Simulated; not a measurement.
## solid Br2 (Cmce): relaxation for a chemical potential

Aim: the relaxed structure and energy per atom of solid Br2 (Cmce), a reference for formation energies.

Method: plane-wave PAW DFT, PBEsol; relaxation of a reference phase for chemical potentials; PAW set soft_1.

## Step 1: Set-up

It takes space group Cmce (No. 64, orthorhombic). Conventional cell: a = 6.567 Å, b = 4.468 Å, c = 8.694 Å, α = 90.00°, β = 90.00°, γ = 90.00°. Br has 1 Br at 2.30 Å nearest.

## Step 2: Reference phase

Cell and atoms are relaxed together, until forces and stress fall under their thresholds.

Input file pbesol/input.yaml:

```yaml
crystal:
  lattice:
    - [3.2836, -2.2339, 0.0]
    - [3.2836, 2.2339, 0.0]
    - [0.0, 0.0, 8.6938]
  atoms:
    - { symbol: Br, position: [0.861, 0.139, 0.1114] }
    - { symbol: Br, position: [0.639, 0.361, 0.6114] }
    - { symbol: Br, position: [0.139, 0.861, 0.8886] }
    - { symbol: Br, position: [0.361, 0.639, 0.3886] }
basis:
  ecutwfc: 420
  xc_grid: 2
hamiltonian:
  xc: pbesol
  pseudopotentials: { kind: paw, paw: { folder: soft_1 }, xc_functional: pbe }
kpoints:
  mp_grid: { grid: [7, 7, 3] }
scf:
  occupations: { method: fermi_dirac, width: 0.01 }
  max_iter: 150
output:
  forces: true
  stress: true
relax:
  f_tol: 0.01
  max_steps: 60
  cell: {}
checkpoint:
  write: "../pbesol.run"
  compress: false
  write_wavefunctions: false
  write_every: 100000
```

Started as:

```console
dft run input.yaml --threads 2 --pin off --max-ram 7536MiB --backend cpu --events-out ev --progress --plain --runs-dir out
```

Numbers of over 12 decimals in the logs are rounded to 6 here.

The program printed:

```text
[... repeated set-up lines and file paths are left out, and long positions are rounded to six places ...]
Engine: dft, aarch64-unknown-linux-gnu
Pseudopotentials: kind: paw
Pseudopotential: Br, paw, valence charge 7, recommended cutoff 420 eV (normal), soft_1/Br.paw
Functional definition: PBEsol
  exchange = pbesol_x
  correlation = pbesol_c
Crystal: 4 atoms, lattice volume = 127.542 Å³
Basis set: ecut = 420 eV, 2509 PW (Γ), exchange–correlation on 54×54×120 points (8 copies of the dense FFT grid, shifted against one another)
Bands: 18, of which v1, the nominal top of the filled ones, is band 14 counted from 1 (13 counted from 0)
Symmetry: 8 space group operations
Space group: Cmce (ITA 64), of the structure as read, at distance tolerance 5.0e-5 Å
k-points: 32 of 147
Non-local potential: Br, projectors of the file, l = 0: 2, l = 1: 2, l = 2: 2
PAW form: soft (Blöchl's): semilocal exchange-correlation on the pseudo side does not see the compensation charge
PAW frozen core: Br, regenerated for the run's functional, and the local potential with it (the file was generated under x = pbe(κ = 0.804, μ = 0.219515), c = pbe(β = 0.066725))
PAW one-centre angular grid: Br, 110 points (default); XC on 64 Gauss nodes
Initial density: superposition of atomic densities (chi_scale 0.1, normalization cell)
Initial wavefunctions: pseudopotential atomic-orbital guess
Functional: x = pbesol(κ = 0.804, μ = 0.123457), c = pbesol(β = 0.046)
SCF iter   1: F=—  HF=-10946.183938 eV  |F-HF|=—  |Δ(HF+E_count)|=         —  Δρ=3.60e-2  dr2=1.10e0  ethr=3.10e-3  ⟨swp⟩=7.2  Hψ=3006  notcnv=0
preconditioner: auto → Resta (q_TF=auto, 2.119 Å⁻¹)  ε∞=3.7  [insulator: Δε(μ)=2.067 eV  Ē_g=10.559 eV  σ=0.010 eV  W_gap=1.00  n_scr=22 (ndim 8)  ℏωp=17.4 eV  f_vac=0.001  D(μ)=0.00/eV (n_scr^D=0)  ε∞_Penn≈3.7]
SCF iter   2: F=—  HF=-10945.861365 eV  |F-HF|=—  |Δ(HF+E_count)|=   3.23e-1  Δρ=1.83e-2  dr2=2.95e-1  ethr=3.10e-3  ⟨swp⟩=2.0  Hψ=896  notcnv=0
SCF iter   3: F=—  HF=-10945.758784 eV  |F-HF|=—  |Δ(HF+E_count)|=   1.03e-1  Δρ=1.42e-3  dr2=1.77e-3  ethr=1.05e-3  ⟨swp⟩=2.3  Hψ=1127  notcnv=0
SCF iter   4: F=—  HF=-10945.758867 eV  |F-HF|=—  |Δ(HF+E_count)|=   8.32e-5  Δρ=3.40e-4  dr2=2.24e-4  ethr=6.31e-6  ⟨swp⟩=2.0  Hψ=1339  notcnv=0
SCF iter   5: F=—  HF=-10945.758953 eV  |F-HF|=—  |Δ(HF+E_count)|=   8.59e-5  Δρ=6.54e-5  dr2=7.14e-6  ethr=8.00e-7  ⟨swp⟩=2.6  Hψ=1053  notcnv=0
SCF iter   6: F=—  HF=-10945.758971 eV  |F-HF|=—  |Δ(HF+E_count)|=   1.85e-5  Δρ=1.59e-5  dr2=2.82e-7  ethr=2.55e-8  ⟨swp⟩=2.2  Hψ=1007  notcnv=0
SCF iter   7: F=-10945.758971 eV  HF=-10945.758971 eV  |F-HF|=8.79e-9  |Δ(HF+E_count)|=   6.66e-8  Δρ=2.42e-6  dr2=7.80e-9  ethr=3.57e-10  ⟨swp⟩=4.7  Hψ=2070  notcnv=0
SCF 1 converged in 7 iterations: F = -10945.758971 eV  dr2 = 7.80e-9
  greatest PAW one-centre occupation: 0.924 electrons in one spin orbital (limit 2), on the Br atom at site 3 (counted from 0), in its partial waves of l = 0
relax step   1: F+E_penalty+E_count = -10945.75897139 eV  Δ(F+E_penalty+E_count) = +0.000e0 eV  max|allowed force component| = 5.861e-1 eV/Å  Δτ_max = 0.0000 Å  P = +0.188 GPa  Ω = 127.542 Å³  (7 SCF iters, dr2 threshold 1.00e-7 eV, accepted)
[... the SCF cycles and remarks between the steps are left out from here to the last step ...]
relax step   2: F+E_penalty+E_count = -10945.86248255 eV  Δ(F+E_penalty+E_count) = -1.035e-1 eV  max|allowed force component| = 2.970e-1 eV/Å  Δτ_max = 0.0846 Å  P = +1.100 GPa  Ω = 119.250 Å³  energy of the carried Pulay correction = +4.833e-4 eV  (6 SCF iters, dr2 threshold 4.00e-7 eV, accepted)
relax step   3: F+E_penalty+E_count = -10945.90517299 eV  Δ(F+E_penalty+E_count) = -4.269e-2 eV  max|allowed force component| = 1.323e-1 eV/Å  Δτ_max = 0.0363 Å  P = +0.368 GPa  Ω = 119.818 Å³  energy of the carried Pulay correction = +4.492e-4 eV  (6 SCF iters, dr2 threshold 4.00e-7 eV, accepted)
relax step   4: F+E_penalty+E_count = -10945.93075487 eV  Δ(F+E_penalty+E_count) = -2.558e-2 eV  max|allowed force component| = 1.420e-2 eV/Å  Δτ_max = 0.0617 Å  P = +0.512 GPa  Ω = 117.981 Å³  energy of the carried Pulay correction = +5.602e-4 eV  (6 SCF iters, dr2 threshold 4.00e-7 eV, accepted)
relax step   5: F+E_penalty+E_count = -10945.93528270 eV  Δ(F+E_penalty+E_count) = -4.528e-3 eV  max|allowed force component| = 4.386e-2 eV/Å  Δτ_max = 0.0124 Å  P = -0.069 GPa  Ω = 120.828 Å³  energy of the carried Pulay correction = +3.888e-4 eV  (6 SCF iters, dr2 threshold 4.00e-7 eV, accepted)
relax step   6: F+E_penalty+E_count = -10945.93755922 eV  Δ(F+E_penalty+E_count) = -2.277e-3 eV  max|allowed force component| = 2.947e-2 eV/Å  Δτ_max = 0.0251 Å  P = +0.034 GPa  Ω = 121.618 Å³  energy of the carried Pulay correction = +3.420e-4 eV  (6 SCF iters, dr2 threshold 1.20e-7 eV, accepted)
relax step   7: F+E_penalty+E_count = -10945.93836211 eV  Δ(F+E_penalty+E_count) = -8.029e-4 eV  max|allowed force component| = 3.184e-3 eV/Å  Δτ_max = 0.0070 Å  P = -0.018 GPa  Ω = 123.189 Å³  energy of the carried Pulay correction = +2.497e-4 eV  (6 SCF iters, dr2 threshold 5.43e-8 eV, accepted)
relax step   8: F+E_penalty+E_count = -10945.93840897 eV  Δ(F+E_penalty+E_count) = -4.686e-5 eV  max|allowed force component| = 9.896e-4 eV/Å  Δτ_max = 0.0011 Å  P = +0.000 GPa  Ω = 123.055 Å³  energy of the carried Pulay correction = +2.575e-4 eV  (6 SCF iters, accepted)
Basis set: ecut = 420 eV, 2389 PW (Γ), exchange–correlation on 60×60×120 points (8 copies of the dense FFT grid, shifted against one another)
Initial wavefunctions: pseudopotential atomic-orbital guess (no wavefunctions were taken with the density)
iter 1 solved again at ethr=1.14e-7 eV; its pass at ethr=3.10e-3 eV (dr2=3.20e-5 eV) is discarded
SCF iter   1: F=—  HF=-10945.938487 eV  |F-HF|=—  |Δ(HF+E_count)|=         —  Δρ=8.90e-5  dr2=9.64e-7  ethr=1.14e-7  ⟨swp⟩=3.3  Hψ=5166  notcnv=0
SCF iter   2: F=—  HF=-10945.938486 eV  |F-HF|=—  |Δ(HF+E_count)|=   8.00e-7  Δρ=4.63e-5  dr2=2.58e-7  ethr=3.44e-9  ⟨swp⟩=2.2  Hψ=992  notcnv=0
SCF iter   3: F=—  HF=-10945.938488 eV  |F-HF|=—  |Δ(HF+E_count)|=   2.08e-6  Δρ=1.09e-6  dr2=4.27e-10  ethr=9.23e-10  ⟨swp⟩=2.0  Hψ=1024  notcnv=0
iter 4 did not close the SCF: its close was put off for the readings that it lacked (scf_convergence_deferred on its scf_iter line)
SCF iter   4: F=-10945.938488 eV  HF=-10945.938488 eV  |F-HF|=7.28e-12  |Δ(HF+E_count)|=  8.35e-10  Δρ=1.07e-7  dr2=8.18e-12  ethr=1.53e-12  ⟨swp⟩=2.0  Hψ=1018  notcnv=0
iter 5 did not close the SCF: its close was put off for the readings that it lacked (scf_convergence_deferred on its scf_iter line)
SCF iter   5: F=-10945.938488 eV  HF=-10945.938488 eV  |F-HF|=7.28e-12  |Δ(HF+E_count)|=  3.64e-12  Δρ=2.30e-8  dr2=6.26e-13  ethr=1.00e-12  ⟨swp⟩=1.0  Hψ=576  notcnv=0
iter 6 did not close the SCF: its close was put off for the readings that it lacked (scf_convergence_deferred on its scf_iter line)
SCF iter   6: F=-10945.938488 eV  HF=-10945.938488 eV  |F-HF|=3.64e-12  |Δ(HF+E_count)|=  5.46e-12  Δρ=4.09e-9  dr2=2.16e-14  ethr=1.00e-12  ⟨swp⟩=1.0  Hψ=576  notcnv=0
iter 7 did not close the SCF: its close was put off for the readings that it lacked (scf_convergence_deferred on its scf_iter line)
SCF iter   7: F=-10945.938488 eV  HF=-10945.938488 eV  |F-HF|=3.64e-12  |Δ(HF+E_count)|=  3.64e-12  Δρ=9.27e-10  dr2=9.87e-16  ethr=1.00e-12  ⟨swp⟩=1.0  Hψ=576  notcnv=0
SCF iter   8: F=-10945.938488 eV  HF=-10945.938488 eV  |F-HF|=5.46e-12  |Δ(HF+E_count)|=  3.64e-12  Δρ=1.58e-10  dr2=3.20e-17  ethr=1.00e-12  ⟨swp⟩=2.0  Hψ=1376  notcnv=0
SCF 9 converged in 8 iterations: F = -10945.938488 eV  dr2 = 3.20e-17
relax step   9: F+E_penalty+E_count = -10945.93848840 eV  Δ(F+E_penalty+E_count) = -7.943e-5 eV  max|allowed force component| = 1.132e-3 eV/Å  Δτ_max = 0.0000 Å  P = +0.012 GPa  Ω = 123.055 Å³  stress off target by 2.94e-2 GPa  SCF on the basis re-selected at this cell (its energy is not comparable with the rows above)  (8 SCF iters)
basis re-selected at this cell: Δ(F+E_penalty+E_count) = -7.943e-5 eV, ΔP = +0.012 GPa vs the last step (what re-selecting the basis moved, of the pressure what is left beyond the Pulay correction that the steps carried, after the strain that the cell walked [...]
SCF converged after 8 iterations
Free energy (F): -10945.938488 eV
Harris-Foulkes:  -10945.938488 eV  (|F-HF|=5.46e-12)
Internal energy: -10945.938488 eV  (E = F + TS)
E sigma→0 (E₀):  -10945.938488 eV
Fermi energy:    3.202066 eV
--- Per-component energies (eV) ---
  E_band       = -90.977443
  E_kinetic    = 519.736027
  E_local      = -796.810257  (includes V_loc(G=0)·N_el)
  E_nonlocal   = 209.410424
  E_hartree    = 214.595552
  E_xc         = -773.889354
  E_vxc        = -429.127690  (∫ρ·V_xc dr)
  E_paw        = -9077.342382  (= ΣΔE_a)
  E_vpaw       = -23.377047  (= ΣTr[D̂ρ^β])
  E_aug_tail   = -0.000004  (compensation charges beyond the density's cutoff)
  E_ewald      = -1242.007578
  E_core_change = 0.369084  (= ΣΔE_core)
  E_smearing   = -0.000000  (= −TS)
  E_closure    = 0.000000  (closes the sum)
  Σ components = -10945.938488   (vs F -10945.938488, Δ=0.00e0)
--- Forces (eV/Å), atoms counted from 1 ---
  atom   1  Br    -0.00000000    -0.00016278     0.00113211
  atom   2  Br     0.00000000     0.00016278     0.00113211
  atom   3  Br     0.00000000     0.00016278    -0.00113211
  atom   4  Br    -0.00000000    -0.00016278    -0.00113211
  max |Σ_I F_I| component: 0.00e0 eV/Å
--- Stress (GPa, compression-positive) ---
        0.029397       0.000000       0.000000
        0.000000       0.002371       0.000000
        0.000000       0.000000       0.002868
  P = ⅓ Tr σ = 0.0115 GPa (0.115 kbar)
--- Relaxed structure (8 steps of the walk, 8 accepted, 1 SCFs on fresh bases) ---
  F+E_penalty+E_count = -10945.93848840 eV   max|allowed force component| = 1.132e-3 eV/Å   (the final SCF, on the basis selected at the relaxed cell)
  cell:  # Å, volume = 123.0553 Å³
    - [3.586098, -2.012457, 0]
    - [3.586098, 2.012457, 0]
    - [0, 0, 8.525532]
  atoms:
    - { symbol: Br, position: [0.845458, 0.154542, 0.120085] }
    - { symbol: Br, position: [0.654542, 0.345458, 0.620085] }
    - { symbol: Br, position: [0.154542, 0.845458, 0.879915] }
    - { symbol: Br, position: [0.345458, 0.654542, 0.379915] }
```

Run time: 21 s. Hardware: 2 threads of Arm Neoverse V2, shared host; peak memory 0.37 GiB; 33 s of CPU time.

The steps of the relaxation:

```
step  energy less that of the first step (eV)  largest force component (eV/Å)  pressure (GPa)  volume (Å³)
   1                                   0.0000                          0.5861            0.19       127.54
   2                                  -0.1035                          0.2970            1.10       119.25
   3                                  -0.1462                          0.1323            0.37       119.82
   4                                  -0.1718                          0.0142            0.51       117.98
   5                                  -0.1763                          0.0439           -0.07       120.83
   6                                  -0.1786                          0.0295            0.03       121.62
   7                                  -0.1794                          0.0032           -0.02       123.19
   8                                  -0.1794                          0.0010            0.00       123.06
  9*                                  -0.1795                          0.0011            0.01       123.06
```

Relaxation steps marked * repeat the geometry before them on a plane-wave basis chosen anew for their cell, so energy and pressure can jump there.

The run keeps the 8 symmetry operations that it works with, so distortions that break them were not tested.

```
conventional cell, symmetrised  before  after  change
                         a (Å)   6.567  7.172  +9.2 %
                         b (Å)   4.468  4.025  -9.9 %
                         c (Å)   8.694  8.526  -1.9 %
              volume (Å³/atom)   31.89  30.76  -3.5 %
```

The atoms that moved most (Å, as changes of fractional coordinates times the final cell):

```
atom     dx      dy      dz  length
 Br3  0.000  -0.063  -0.074   0.097
 Br2  0.000  -0.063   0.074   0.097
 Br1  0.000   0.063   0.074   0.097
 Br4  0.000   0.063  -0.074   0.097
```

Final coordinates:

```
Br
1.0
     3.58610   -2.01246    0.00000
     3.58610    2.01246    0.00000
     0.00000    0.00000    8.52553
Br
4
Cartesian
  3.5861 -1.3904 1.0238
  3.5861 -0.6220 5.2866
  3.5861 1.3904 7.5017
  3.5861 0.6220 3.2390
```

Numbers from this step:

```yaml
energy_per_atom_on_the_program_s_zero: -2736.4846 eV
```

The relaxation ends with a largest force component of 0.0011 eV/Å and a pressure of 0.01 GPa.

## Step 3: Outcome

```yaml
volume_per_atom_start_and_end: 31.89 and 30.76 Å³
cell_vectors_at_the_end_lengths: 4.112, 4.112, 8.526 Å
```

What this shows: The cell shrank by 3.5 % in volume. From the first step to the last the energy fell by 0.180 eV, across changes of basis, and the largest move was 0.10 Å (Br3 and 3 other atoms alike). The energy per atom is on the program's own zero and has a meaning only in differences between runs alike.

[Logs are printed without paths, hosts, clocks, repeated set-up lines and the standing remarks that a program may print on its own settings, such as how far it seeks lower states.]

[Elemental Th, Pa, Ac and Ra were run at their measured lattice, without relaxation.]

[Hosts, paths, dates, database ids (printed as entryN), source tags and the programs' standing remarks are cut or masked in the printed files.]
